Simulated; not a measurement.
## The antisite B_Ga in GaBO3 (R-3c) at charge −1

One charge state (−1) of a antisite in GaBO3 (R-3c), run in a cell of 80 host atoms with 1 Ga taken out and 1 B put in.

Program: an electronic-structure code. Level of theory: plane-wave PAW DFT, PBEsol; relaxation and single points of a defect supercell at fixed charge in a uniform background. Results are calculated unless marked as measured.

## 1. Starting point

The cell holds 80 atoms: 15 Ga, 17 B and 48 O. Cell: a = 10.832 Å, b = 10.832 Å, c = 10.832 Å, α = 50.1°, β = 50.1°, γ = 50.1°. It derives from GaBO3 (space group R-3c). Nearest the centre at fractional (0.500, 0.500, 0.500): B72 at 0.00 Å, O46 at 1.99 Å, O38 at 1.99 Å, O59 at 1.99 Å, O70 at 1.99 Å, O15 at 1.99 Å, O27 at 1.99 Å, B63 at 2.90 Å. The cell carries charge −1.

Structure file:

```xyz
80
Lattice="4.5849 2.6471 9.4498 -4.5849 2.6471 9.4498 0.0000 -5.2942 9.4498" Properties=species:S:1:pos:R:3 pbc="T T T"
Ga    0.0000    0.0000    7.0874
Ga    0.0000    0.0000    0.0000
B     0.0000    0.0000    3.5437
B     0.0000    0.0000   10.6311
O     0.9120    1.3235    8.2686
O    -1.6022    0.1281    8.2686
O     0.6902   -1.4516    8.2686
O     1.6022   -0.1281    5.9062
O    -0.6902    1.4516    5.9062
O    -0.9120   -1.3235    5.9062
Ga    0.0000   -2.6471   11.8123
Ga    0.0000   -2.6471    4.7249
B     0.0000   -2.6471    8.2686
B     0.0000   -2.6471   15.3560
O     0.9120   -1.3235   12.9935
O    -1.6022   -2.5190   12.9935
O     0.6902   -4.0987   12.9935
O     1.6022   -2.7752   10.6311
O    -0.6902   -1.1955   10.6311
O    -0.9120   -3.9706   10.6311
Ga   -2.2925    1.3235   11.8123
Ga   -2.2925    1.3235    4.7249
B    -2.2925    1.3235    8.2686
B    -2.2925    1.3235   15.3560
O    -1.3804    2.6471   12.9935
O    -3.8947    1.4516   12.9935
O    -1.6022   -0.1281   12.9935
O    -0.6902    1.1955   10.6311
O    -2.9827    2.7752   10.6311
O    -3.2045    0.0000   10.6311
Ga   -2.2925   -1.3235   16.5372
Ga   -2.2925   -1.3235    9.4498
B    -2.2925   -1.3235   12.9935
B    -2.2925   -1.3235   20.0809
O    -1.3804    0.0000   17.7185
O    -3.8947   -1.1955   17.7185
O    -1.6022   -2.7752   17.7185
O    -0.6902   -1.4516   15.3560
O    -2.9827    0.1281   15.3560
O    -3.2045   -2.6471   15.3560
Ga    2.2925    1.3235   11.8123
Ga    2.2925    1.3235    4.7249
B     2.2925    1.3235    8.2686
B     2.2925    1.3235   15.3560
O     3.2045    2.6471   12.9935
O     0.6902    1.4516   12.9935
O     2.9827   -0.1281   12.9935
O     3.8947    1.1955   10.6311
O     1.6022    2.7752   10.6311
O     1.3804    0.0000   10.6311
Ga    2.2925   -1.3235   16.5372
Ga    2.2925   -1.3235    9.4498
B     2.2925   -1.3235   12.9935
B     2.2925   -1.3235   20.0809
O     3.2045    0.0000   17.7185
O     0.6902   -1.1955   17.7185
O     2.9827   -2.7752   17.7185
O     3.8947   -1.4516   15.3560
O     1.6022    0.1281   15.3560
O     1.3804   -2.6471   15.3560
Ga    0.0000    2.6471   16.5372
Ga    0.0000    2.6471    9.4498
B     0.0000    2.6471   12.9935
B     0.0000    2.6471   20.0809
O     0.9120    3.9706   17.7185
O    -1.6022    2.7752   17.7185
O     0.6902    1.1955   17.7185
O     1.6022    2.5190   15.3560
O    -0.6902    4.0987   15.3560
O    -0.9120    1.3235   15.3560
Ga    0.0000    0.0000   21.2622
B     0.0000    0.0000   14.1748
B     0.0000    0.0000   17.7185
B     0.0000    0.0000   24.8058
O     0.9120    1.3235   22.4434
O    -1.6022    0.1281   22.4434
O     0.6902   -1.4516   22.4434
O     1.6022   -0.1281   20.0809
O    -0.6902    1.4516   20.0809
O    -0.9120   -1.3235   20.0809
```

Known beforehand: the electronic dielectric constant, (3.90, 3.90, 3.48), and the static one, (10.39, 10.39, 11.08), from a response run on this crystal (DFPT, PBEsol) at that run's own cell.

The cell's shortest repeat is 9.2 Å.

Spin is on, and the cell's moment is fixed at 1 μB.

## 2. Relaxing the atoms, PBEsol

Each atom starts 0.05 Å or so off its site in a random direction: a symmetric start keeps its symmetry, and would miss off-centre moves and Jahn–Teller distortions. Forces are taken at one point at (¼, ¼, ¼). The cell holds 1 electron more than the neutral one, with a uniform background that keeps it neutral on the whole. The electron count is odd, so at least one spin is unpaired; this run locks the moment at 1 μB.

Contents of qm1_M1.relax/input.yaml:

```yaml
crystal:
  lattice:
    - [2.29245231, 1.32354796, 4.72492267]
    - [-2.29245231, 1.32354796, 4.72492267]
    - [0.0, -2.64709591, 4.72492267]
  atoms:
    - { symbol: Ga, position: [0.5, 0.5, 0.5] }
    - { symbol: Ga, position: [0.0, 0.0, 0.0] }
    - { symbol: B, position: [0.25, 0.25, 0.25] }
    - { symbol: B, position: [0.75, 0.75, 0.75] }
    - { symbol: O, position: [0.94892307, 0.55107693, 0.25] }
    - { symbol: O, position: [0.25, 0.94892307, 0.55107693] }
    - { symbol: O, position: [0.55107693, 0.25, 0.94892307] }
    - { symbol: O, position: [0.75, 0.05107693, 0.44892307] }
    - { symbol: O, position: [0.44892307, 0.75, 0.05107693] }
    - { symbol: O, position: [0.05107693, 0.44892307, 0.75] }
  supercell: [2, 2, 2]
  defects: [{ substitution: { at: 71, symbol: B } }]
total_charge: -1
basis:
  ecutwfc: 420
  xc_grid: 2
hamiltonian:
  xc: pbesol
kpoints:
  mp_grid: { grid: [1, 1, 1], shift: [0.25, 0.25, 0.25] }
magnetization:
  spin_polarized: true
  initial_magnetization: 1
  spin_locking: { lock_magnetization: hard }
scf:
  occupations: { method: fixed }
  max_iter: 80
output:
  forces: true
  charged_corrections: { epsilon: [3.9, 3.9, 3.48], static_epsilon: [10.39, 10.39, 11.08] }
relax:
  f_tol: 0.02
  max_steps: 80
  random_displacement: { amplitude: 0.05, seed: 8425 }
checkpoint:
  write: "../qm1_M1.relax.run"
  compress: false
  write_wavefunctions: true
  write_every: 100000
```

The run is started by

```
> dft run input.yaml --threads 4 --pin off --max-ram 7536MiB --backend cpu --events-out ev --progress --plain --runs-dir out
```

Numbers of over 12 decimals in the logs are rounded to 6 here.

The program printed:

```text
[... repeated set-up lines and file paths are left out, and long positions are rounded to six places ...]
Engine: dft, aarch64-unknown-linux-gnu
Pseudopotentials: kind: paw
Pseudopotential: Ga, paw, valence charge 13, recommended cutoff 420 eV (normal), Ga.paw
Pseudopotential: B, paw, valence charge 3, recommended cutoff 420 eV (normal), B.paw
Pseudopotential: O, paw, valence charge 6, recommended cutoff 420 eV (normal), O.paw
Functional definition: PBEsol
  exchange = pbesol_x
  correlation = pbesol_c
Crystal: 80 atoms, lattice volume = 688.139 Å³
Basis set: ecut = 420 eV, 13447 PW (Γ), exchange–correlation on 150×150×150 points (8 copies of the dense FFT grid, shifted against one another)
Bands: 348, of which v1, the nominal top of the filled ones, is band 268 counted from 1 (267 counted from 0)
Symmetry: 1 space group operations
k-points: 1
Non-local potential: Ga, projectors of the file, l = 0: 2, l = 1: 2, l = 2: 3, l = 3: 1
Non-local potential: B, projectors of the file, l = 0: 2, l = 1: 2, l = 2: 1
Non-local potential: O, projectors of the file, l = 0: 2, l = 1: 2, l = 2: 1
PAW form: soft (Blöchl's): semilocal exchange-correlation on the pseudo side does not see the compensation charge
PAW frozen core: Ga, regenerated for the run's functional, and the local potential with it (the file was generated under x = pbe(κ = 0.804, μ = 0.219515), c = pbe(β = 0.066725))
PAW frozen core: B, regenerated for the run's functional, and the local potential with it (the file was generated under x = pbe(κ = 0.804, μ = 0.219515), c = pbe(β = 0.066725))
PAW frozen core: O, regenerated for the run's functional, and the local potential with it (the file was generated under x = pbe(κ = 0.804, μ = 0.219515), c = pbe(β = 0.066725))
PAW one-centre angular grid: Ga, 590 points (default); XC on 64 Gauss nodes
PAW one-centre angular grid: B, 110 points (default); XC on 64 Gauss nodes
PAW one-centre angular grid: O, 110 points (default); XC on 64 Gauss nodes
Initial density: superposition of atomic densities (chi_scale 0.1, normalization cell, long waves kept (reshape's long-wave potential 0.37 eV rms))
Starting moments: Σ|m| = 1 μB on 80 of 80 sites
Initial wavefunctions: pseudopotential atomic-orbital guess
Functional: x = pbesol(κ = 0.804, μ = 0.123457), c = pbesol(β = 0.046)
SCF iter   1: F=—  HF=-85720.716948 eV  |F-HF|=—  |Δ(HF+E_count)|=         —  Δρ=6.23e-2 (↑5.99e-2 ↓6.23e-2)  dr2=6.44e1  dr2_m=1.84e-2  M=1.000 μB ∫|m|=1.073 μB  β_m=0.30  ethr=3.10e-3  ⟨swp⟩=5.0  Hψ=1952  notcnv=0  defer=152
preconditioner: auto → Resta (q_TF=auto, 2.616 Å⁻¹)  ε∞=3.9  [insulator: Δε(μ)=0.634 eV  Ē_g=19.234 eV  n_scr=210 (ndim 8)  ℏωp=32.7 eV  f_vac=0.000  ε∞_Penn≈3.9]
spin=Collinear: Resta preconditioning applied to the charge; magnetization (m = ρ↑ − ρ↓) channel mixes plain (no charge-response kernel on spin).
SCF iter   2: F=—  HF=-85706.877589 eV  |F-HF|=—  |Δ(HF+E_count)|=    1.38e1  Δρ=4.00e-2 (↑3.82e-2 ↓4.00e-2)  dr2=2.47e1  dr2_m=1.03e-2  M=1.000 μB ∫|m|=1.072 μB  β_m=0.52  ethr=3.10e-3  ⟨swp⟩=2.0  Hψ=1168  notcnv=0  defer=148
SCF iter   3: F=—  HF=-85698.711121 eV  |F-HF|=—  |Δ(HF+E_count)|=    8.17e0  Δρ=1.12e-2 (↑1.12e-2 ↓9.93e-3)  dr2=2.05e0  dr2_m=5.49e-2  M=1.000 μB ∫|m|=1.068 μB  β_m=0.62  ethr=3.10e-3  ⟨swp⟩=3.0  Hψ=1005  notcnv=0  defer=155
SCF iter   4: F=—  HF=-85698.261304 eV  |F-HF|=—  |Δ(HF+E_count)|=   4.50e-1  Δρ=2.63e-3 (↑2.63e-3 ↓2.61e-3)  dr2=1.89e-1  dr2_m=1.40e-3  M=1.000 μB ∫|m|=1.094 μB  β_m=0.64  ethr=3.84e-4  ⟨swp⟩=2.5  Hψ=1160  notcnv=0  defer=157
SCF iter   5: F=—  HF=-85698.284044 eV  |F-HF|=—  |Δ(HF+E_count)|=   2.27e-2  Δρ=1.29e-3 (↑1.23e-3 ↓1.29e-3)  dr2=3.13e-2  dr2_m=5.83e-4  M=1.000 μB ∫|m|=1.099 μB  β_m=0.82  ethr=3.54e-5  ⟨swp⟩=2.5  Hψ=992  notcnv=0  defer=157
SCF iter   6: F=—  HF=-85698.301905 eV  |F-HF|=—  |Δ(HF+E_count)|=   1.79e-2  Δρ=9.70e-4 (↑9.70e-4 ↓9.18e-4)  dr2=1.82e-2  dr2_m=3.47e-5  M=1.000 μB ∫|m|=1.105 μB  β_m=0.68  ethr=5.85e-6  ⟨swp⟩=3.0  Hψ=1075  notcnv=0  defer=157
SCF iter   7: F=—  HF=-85698.297720 eV  |F-HF|=—  |Δ(HF+E_count)|=   4.19e-3  Δρ=1.22e-4 (↑1.22e-4 ↓9.94e-5)  dr2=3.81e-4  dr2_m=7.47e-6  M=1.000 μB ∫|m|=1.105 μB  β_m=0.84  ethr=3.40e-6  ⟨swp⟩=2.0  Hψ=1036  notcnv=0  defer=157
SCF iter   8: F=—  HF=-85698.299054 eV  |F-HF|=—  |Δ(HF+E_count)|=   1.33e-3  Δρ=7.38e-5 (↑7.38e-5 ↓5.79e-5)  dr2=1.05e-4  dr2_m=2.85e-6  M=1.000 μB ∫|m|=1.106 μB  β_m=0.73  ethr=7.12e-8  ⟨swp⟩=2.0  Hψ=1139  notcnv=0  defer=157
SCF iter   9: F=—  HF=-85698.299036 eV  |F-HF|=—  |Δ(HF+E_count)|=   1.78e-5  Δρ=2.15e-5 (↑2.15e-5 ↓1.80e-5)  dr2=1.09e-5  dr2_m=5.75e-7  M=1.000 μB ∫|m|=1.106 μB  β_m=0.79  ethr=1.97e-8  ⟨swp⟩=2.0  Hψ=999  notcnv=0  defer=157
SCF iter  10: F=-85698.299036 eV  HF=-85698.299037 eV  |F-HF|=1.35e-8  |Δ(HF+E_count)|=   7.84e-7  Δρ=5.38e-6 (↑5.38e-6 ↓4.43e-6)  dr2=5.21e-7  dr2_m=1.93e-8  M=1.000 μB ∫|m|=1.106 μB  ethr=1.87e-9  ⟨swp⟩=3.5  Hψ=1680  notcnv=0
SCF 1 converged in 10 iterations: F = -85698.299036 eV  dr2 = 5.21e-7
  greatest PAW one-centre occupation: 0.998 electrons in one spin orbital (limit 2), on the Ga atom at site 31 (counted from 0), in its partial waves of l = 2
relax step   1: F+E_penalty+E_count = -85698.29903650 eV  Δ(F+E_penalty+E_count) = +0.000e0 eV  max|allowed force component| = 3.091e0 eV/Å  Δτ_max = 0.0000 Å  (10 SCF iters, dr2 threshold 1.00e-5 eV, accepted)
[... the SCF cycles and remarks between the steps are left out from here to the last step ...]
relax step   2: F+E_penalty+E_count = -85699.91417027 eV  Δ(F+E_penalty+E_count) = -1.615e0 eV  max|allowed force component| = 1.576e0 eV/Å  Δτ_max = 0.1305 Å  (6 SCF iters, dr2 threshold 1.00e-4 eV, accepted)
relax step   3: F+E_penalty+E_count = -85701.03362378 eV  Δ(F+E_penalty+E_count) = -1.119e0 eV  max|allowed force component| = 8.485e-1 eV/Å  Δτ_max = 0.2000 Å  (7 SCF iters, dr2 threshold 1.00e-4 eV, accepted)
relax step   4: F+E_penalty+E_count = -85701.46171295 eV  Δ(F+E_penalty+E_count) = -4.281e-1 eV  max|allowed force component| = 1.024e0 eV/Å  Δτ_max = 0.2000 Å  (6 SCF iters, dr2 threshold 1.00e-4 eV, accepted)
relax step   5: F+E_penalty+E_count = -85701.72871836 eV  Δ(F+E_penalty+E_count) = -2.670e-1 eV  max|allowed force component| = 8.041e-1 eV/Å  Δτ_max = 0.1999 Å  (6 SCF iters, dr2 threshold 1.00e-4 eV, accepted)
relax step   6: F+E_penalty+E_count = -85702.02123624 eV  Δ(F+E_penalty+E_count) = -2.925e-1 eV  max|allowed force component| = 1.628e0 eV/Å  Δτ_max = 0.1952 Å  (6 SCF iters, dr2 threshold 1.00e-4 eV, accepted)
relax step   7: F+E_penalty+E_count = -85702.30283980 eV  Δ(F+E_penalty+E_count) = -2.816e-1 eV  max|allowed force component| = 8.194e-1 eV/Å  Δτ_max = 0.2000 Å  (6 SCF iters, dr2 threshold 1.00e-4 eV, accepted)
relax step   8: F+E_penalty+E_count = -85702.44320033 eV  Δ(F+E_penalty+E_count) = -1.404e-1 eV  max|allowed force component| = 1.007e0 eV/Å  Δτ_max = 0.1476 Å  (6 SCF iters, dr2 threshold 1.00e-4 eV, accepted)
relax step   9: F+E_penalty+E_count = -85702.53900337 eV  Δ(F+E_penalty+E_count) = -9.580e-2 eV  max|allowed force component| = 2.858e-1 eV/Å  Δτ_max = 0.0626 Å  (5 SCF iters, dr2 threshold 1.00e-4 eV, accepted)
relax step  10: F+E_penalty+E_count = -85702.54537737 eV  Δ(F+E_penalty+E_count) = -6.374e-3 eV  max|allowed force component| = 5.136e-2 eV/Å  Δτ_max = 0.0177 Å  (6 SCF iters, dr2 threshold 6.58e-6 eV, accepted)
SCF iter   1: F=—  HF=-85702.545811 eV  |F-HF|=—  |Δ(HF+E_count)|=         —  Δρ=4.40e-4 (↑4.23e-4 ↓4.40e-4)  dr2=1.78e-3  dr2_m=2.91e-6  M=1.000 μB ∫|m|=1.139 μB  β_m=0.30  ethr=4.14e-6  ⟨swp⟩=5.0  Hψ=1696  notcnv=0  defer=157
SCF iter   2: F=—  HF=-85702.545554 eV  |F-HF|=—  |Δ(HF+E_count)|=   2.57e-4  Δρ=3.10e-4 (↑2.99e-4 ↓3.10e-4)  dr2=8.97e-4  dr2_m=1.50e-6  M=1.000 μB ∫|m|=1.139 μB  β_m=0.65  ethr=3.33e-7  ⟨swp⟩=1.0  Hψ=716  notcnv=0  defer=157
SCF iter   3: F=—  HF=-85702.545359 eV  |F-HF|=—  |Δ(HF+E_count)|=   1.94e-4  Δρ=3.25e-5 (↑3.22e-5 ↓3.25e-5)  dr2=2.37e-5  dr2_m=2.77e-8  M=1.000 μB ∫|m|=1.139 μB  β_m=0.69  ethr=1.68e-7  ⟨swp⟩=2.0  Hψ=952  notcnv=0  defer=144
SCF iter   4: F=—  HF=-85702.546470 eV  |F-HF|=—  |Δ(HF+E_count)|=   1.11e-3  Δρ=1.52e-5 (↑1.51e-5 ↓1.52e-5)  dr2=5.65e-6  dr2_m=9.30e-9  M=1.000 μB ∫|m|=1.139 μB  β_m=0.77  ethr=4.43e-9  ⟨swp⟩=2.0  Hψ=1079  notcnv=0  defer=144
SCF iter   5: F=—  HF=-85702.546470 eV  |F-HF|=—  |Δ(HF+E_count)|=   6.01e-7  Δρ=5.87e-6 (↑5.83e-6 ↓5.87e-6)  dr2=8.48e-7  dr2_m=1.60e-9  M=1.000 μB ∫|m|=1.139 μB  β_m=0.81  ethr=1.06e-9  ⟨swp⟩=2.0  Hψ=995  notcnv=0  defer=144
SCF iter   6: F=—  HF=-85702.546470 eV  |F-HF|=—  |Δ(HF+E_count)|=   2.03e-8  Δρ=2.44e-6 (↑2.44e-6 ↓2.42e-6)  dr2=1.37e-7  dr2_m=9.26e-11  M=1.000 μB ∫|m|=1.139 μB  β_m=0.73  ethr=1.58e-10  ⟨swp⟩=2.0  Hψ=1087  notcnv=0  defer=144
SCF iter   7: F=-85702.546470 eV  HF=-85702.546470 eV  |F-HF|=1.60e-10  |Δ(HF+E_count)|=   2.33e-8  Δρ=4.92e-7 (↑4.92e-7 ↓4.88e-7)  dr2=6.92e-9  dr2_m=9.16e-12  M=1.000 μB ∫|m|=1.139 μB  ethr=1.87e-11  ⟨swp⟩=3.5  Hψ=1729  notcnv=0
SCF 11 converged in 7 iterations: F = -85702.546470 eV  dr2 = 6.92e-9
relax step  11: F+E_penalty+E_count = -85702.54646976 eV  Δ(F+E_penalty+E_count) = -1.092e-3 eV  max|allowed force component| = 1.353e-2 eV/Å  Δτ_max = 0.0095 Å  (7 SCF iters, accepted)
NSCF: frozen V_eff on 1 k-points
the band table was solved once a step of the walk had ended and its energy, with any forces and stress, was formed, with the checks that follow a solve (2911 applications of the Hamiltonian). They found nothing against the state; [...]
SCF converged after 7 iterations
Stability checked in part: among states of this total moment the steps that led to this state did not find it unstable. No probe was made; neither looks for a lower state of another moment (fixed_total_moment; see scf.lower_state_search)
Magnetization: 1.0000 μB (268.0000 up, 267.0000 down)
Absolute magnetization: 1.0489 μB (∫|ρ↑−ρ↓|, with the PAW one-centre terms)
Spin contamination: 0.0002 ħ² per cell (⟨S²⟩ above its minimum at these occupations)
Per-site moments (μB) at R_I (Å): [(0.017381, 0.816196), (0.012318, 0.813124), (0.00251461, 0.566959), [... 77 left out ...]
Free energy (F): -85702.546470 eV
Harris-Foulkes:  -85702.546470 eV  (|F-HF|=1.60e-10)
Internal energy: -85702.546470 eV  (E = F + TS)
E sigma→0 (E₀):  -85702.546470 eV
Fermi energy:    11.524949 (↑ 11.524949, ↓ 7.835707) eV
--- Per-component energies (eV) ---
  E_band       = -638.428902
  E_kinetic    = 11067.823852
  E_local      = -43440.285847  (includes V_loc(G=0)·N_el)
  E_nonlocal   = 9063.783516
  E_hartree    = 18445.920133
  E_xc         = -5042.785237
  E_vxc        = -5981.329118  (∫ρ·V_xc dr)
  E_paw        = -38032.492327  (= ΣΔE_a)
  E_vpaw       = -8240.381766  (= ΣTr[D̂ρ^β])
  E_aug_tail   = 0.118948  (compensation charges beyond the density's cutoff)
  E_ewald      = -37779.518082
  E_core_change = 14.888573  (= ΣΔE_core)
  E_smearing   = -0.000000  (= −TS)
  E_closure    = 0.000000  (closes the sum)
  E_deformation_potential = -16.837601  (in the stress; not in F)
  Σ components = -85702.546470   (vs F -85702.546470, Δ=0.00e0)
--- Forces (eV/Å), atoms counted from 1 ---
  atom   1  Ga    -0.00246446    -0.00186460    -0.00238293
  atom   2  Ga     0.00060699     0.00325198    -0.00654130
  [... 12 atoms left out ...]
  atom  15  O     -0.00784518     0.00447062    -0.00003199
  [... 11 atoms left out ...]
  atom  27  O      0.00993211     0.00117016     0.00508146
  [... 5 atoms left out ...]
  atom  33  B      0.00162463    -0.00500064     0.00118528
  [... 4 atoms left out ...]
  atom  38  O     -0.00221971     0.00359826    -0.00553136
  [... 5 atoms left out ...]
  atom  44  B     -0.00243037    -0.00105405     0.00373507
  [... 1 atom left out ...]
  atom  46  O     -0.00534905    -0.00294258     0.00266683
  [... 12 atoms left out ...]
  atom  59  O     -0.00214070    -0.00068326     0.00131409
  [... 3 atoms left out ...]
  atom  63  B     -0.00224622     0.00585285     0.00285716
  [... 6 atoms left out ...]
  atom  70  O      0.01098569    -0.00461237     0.00012523
  [... 1 atom left out ...]
  atom  72  B     -0.01286578    -0.00859541     0.00527633
  [... 8 atoms left out ...]
  max |Σ_I F_I| component: 5.29e-5 eV/Å
--- Charged-cell corrections in eV (Makov–Payne, q = -1.000 e, ε = [10.390, 10.390, 11.080]) ---
  F (periodic)     = -85702.546470  (uncorrected; the corrections below are reported, never added to it)
  E_corr1          = +0.220341  (monopole, q²α_M/2ε̄L, of the cell on which ε is isotropic)
  F Makov-Payne    = -85702.326129  (F + E_corr1; no measured alignment; for a localised charge, not one spread in a band: unchecked)
  no potential alignment in this run, which stands beside a crystal: run the host's input off dft write-host-input, and read the two finished runs by dft place-levels (neither reads a slab, a wire or a sheet, whose cell leaves a vacuum)
--- Band table (eV) ---
  k-point 0 ↑: bands = ["-13.2147", "-12.4623", "-12.1385", "-12.1008", [... 340 left out ...] "20.2715", "20.3190", "20.4350", "20.4535"]
  k-point 0 ↓: bands = ["-13.2046", "-12.4497", "-12.1280", "-12.0900", [... 340 left out ...] "20.3045", "20.3549", "20.4714", "20.4899"]
--- Relaxed structure (11 steps of the walk, 11 accepted, 0 SCFs on fresh bases) ---
  F+E_penalty+E_count = -85702.54646976 eV   max|allowed force component| = 1.353e-2 eV/Å
  atoms:
    - { symbol: Ga, position: [0.251234, 0.250398, 0.246090] }
    - { symbol: Ga, position: [-0.001079, 0.005429, -0.001001] }
    [... 12 atoms left out ...]
    - { symbol: O, position: [0.468901, 0.265652, 0.627298] }
    [... 11 atoms left out ...]
    - { symbol: O, position: [0.285140, 0.619246, 0.497380] }
    [... 5 atoms left out ...]
    - { symbol: B, position: [0.121577, 0.618662, 0.639642] }
    [... 4 atoms left out ...]
    - { symbol: O, position: [0.379774, 0.525446, 0.705130] }
    [... 5 atoms left out ...]
    - { symbol: B, position: [0.873229, 0.374571, 0.379778] }
    [... 1 atom left out ...]
    - { symbol: O, position: [0.623567, 0.468215, 0.268582] }
    [... 12 atoms left out ...]
    - { symbol: O, position: [0.732770, 0.376071, 0.529327] }
    [... 3 atoms left out ...]
    - { symbol: B, position: [0.626654, 0.616038, 0.126445] }
    [... 6 atoms left out ...]
    - { symbol: O, position: [0.494006, 0.708168, 0.398865] }
    [... 1 atom left out ...]
    - { symbol: B, position: [0.407946, 0.591259, 0.531237] }
    [... 8 atoms left out ...]
```

Elapsed: 3.8 min, on 4 threads of Arm Neoverse V2, shared host; peak memory 3 GiB.

The steps of the relaxation:

```csv
step,energy less that of the first step (eV),largest force component (eV/Å)
1,0.0000,3.0908
2,-1.6151,1.5759
3,-2.7346,0.8485
4,-3.1627,1.0244
5,-3.4297,0.8041
6,-3.7222,1.6280
7,-4.0038,0.8194
8,-4.1442,1.0068
9,-4.2400,0.2858
10,-4.2463,0.0514
11,-4.2474,0.0135
```

The atoms that moved most (Å, from the sites as typed, ahead of the random displacement, the mean shift of all atoms taken out):

```csv
atom,dx,dy,dz,length
B72,-0.840,-0.167,0.292,0.905
O70,-0.070,-0.253,-0.223,0.344
O27,0.070,-0.111,0.257,0.288
O38,0.022,0.115,-0.135,0.178
B14,0.034,0.060,-0.129,0.146
O46,0.022,0.017,-0.134,0.137
Ga31,-0.093,-0.010,0.098,0.135
O15,0.020,-0.053,-0.120,0.133
```

The largest force component ends at 0.0135 eV/Å, within the tolerance of 0.02 eV/Å. The energy fell by 4.25 eV, counted from the randomly displaced start.

Neighbours of B72 at the end:

```csv
atom,distance (Å)
O27,1.401
O38,1.403
O70,1.413
B24,2.258
B33,2.383
O39,2.449
O15,2.672
B14,2.684
O59,2.694
```

Among the atoms that came to bonding distance: O27–B72 1.40 Å (from 1.99); O38–B72 1.40 Å (from 1.99); O70–B72 1.41 Å (from 1.99).

(Continued in part 2 of 2.)

[Logs are printed without paths, hosts, clocks, repeated set-up lines and the standing remarks that a program may print on its own settings, such as how far it seeks lower states.]

[Hosts, paths, dates, database ids (printed as entryN), source tags and the programs' standing remarks are cut or masked in the printed files.]

[A defect's name tells the site on which it was built; relaxed atoms can leave that site.]

[For some hosts the program warned that the k-mesh of the response run may be too coarse for force constants and the static dielectric constant; such warnings are not shown here.]
